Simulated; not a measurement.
In doubt: one-shot GW on d or f shells is unsure, so the values of those runs are not to be relied on.

A series of runs on GaCuSe2 (I-42d).

```xyz
8
Lattice="-2.8096 2.8096 5.5130 2.8096 -2.8096 5.5130 2.8096 2.8096 -5.5130" Properties=species:S:1:pos:R:3 pbc="T T T"
Ga    0.0000    0.0000    5.5130
Ga    2.8096    0.0000    2.7565
Cu    0.0000    0.0000    0.0000
Cu    0.0000    2.8096    2.7565
Se    1.4083    1.4048    1.3783
Se    1.4048    4.2108   -1.3783
Se    1.4013    1.4048    6.8913
Se    1.4048   -1.4013    4.1348
```

The cell and positions come from the Crystallography Open Database and are kept as given unless a step says otherwise.

Gaps on one mesh (4×4×4 mesh, 726 empty bands, screening to 150 eV, PAW set soft_1 files) as the start is changed. Program: an electronic-structure code.

| run | U (eV) | start gap (eV) | G0W0 gap (eV) |
| --- | --- | --- | --- |
| PBE | 0 | 0.232 | 0.694 |
| PBE+U(Cu-d,2) | 2 | 0.473 | 0.911 |
| PBE+U(Cu-d,6) | 6 | 0.814 | 1.320 |

Question: Fit the last column against U by a straight line and predict the withheld run, PBE+U(Cu-d,3) (U = 3). How good is the prediction?

Least squares: the means are x = 2.667 and y = 0.975 eV; Σ(x − x̄)(y − ȳ) = 1.94 and Σ(x − x̄)² = 18.67, so the slope is 0.1039.

G0W0: 0.698 +0.1039 x eV, with an r.m.s. residual of 0.004 eV. It predicts 1.010 eV; the run gave 1.020 eV, a miss of +0.010 eV, 2 % of the range of the series. The prediction is good.

The slopes are 0.095 (start) and 0.104 (G0W0) eV per unit.

Limits: not at the basis limit; mesh may overstate the screening; d shell near the gap, gap tends to lie low; no spin-orbit coupling; coarse k mesh.

Measured cost of this study's runs, whether or not they are used above (G0W0, GaCuSe2, 8 atoms, k-mesh 4×4×4, cutoff 420 eV, 726 empty bands, screening cutoff 150 eV, contour deformation), all on 1 × NVIDIA H100 80GB HBM3 (shared by up to 6 runs) with 2 threads of AMD EPYC 7R13 (Zen 3), shared host:

| level | runs | wall time |
| --- | --- | --- |
| PBE | 1 | 1.8 min |
| PBE+U | 3 | 98 s to 2.3 min each |

[Paths, hosts, dates, memory and timing lines, banners, echoed tables and standing remarks are left out of the program output.]

[Logs are printed without paths, hosts, clocks, repeated set-up lines and the standing remarks that a program may print on its own settings, such as how far it seeks lower states.]

[Runs of the session that timed out or met a known fault of the program may be left out.]

[Cells called generated may have been cut or substituted from an entry of the Crystallography Open Database or the Materials Project.]

[Hosts, paths, dates, database ids (printed as entryN), source tags and the programs' standing remarks are cut or masked in the printed files.]
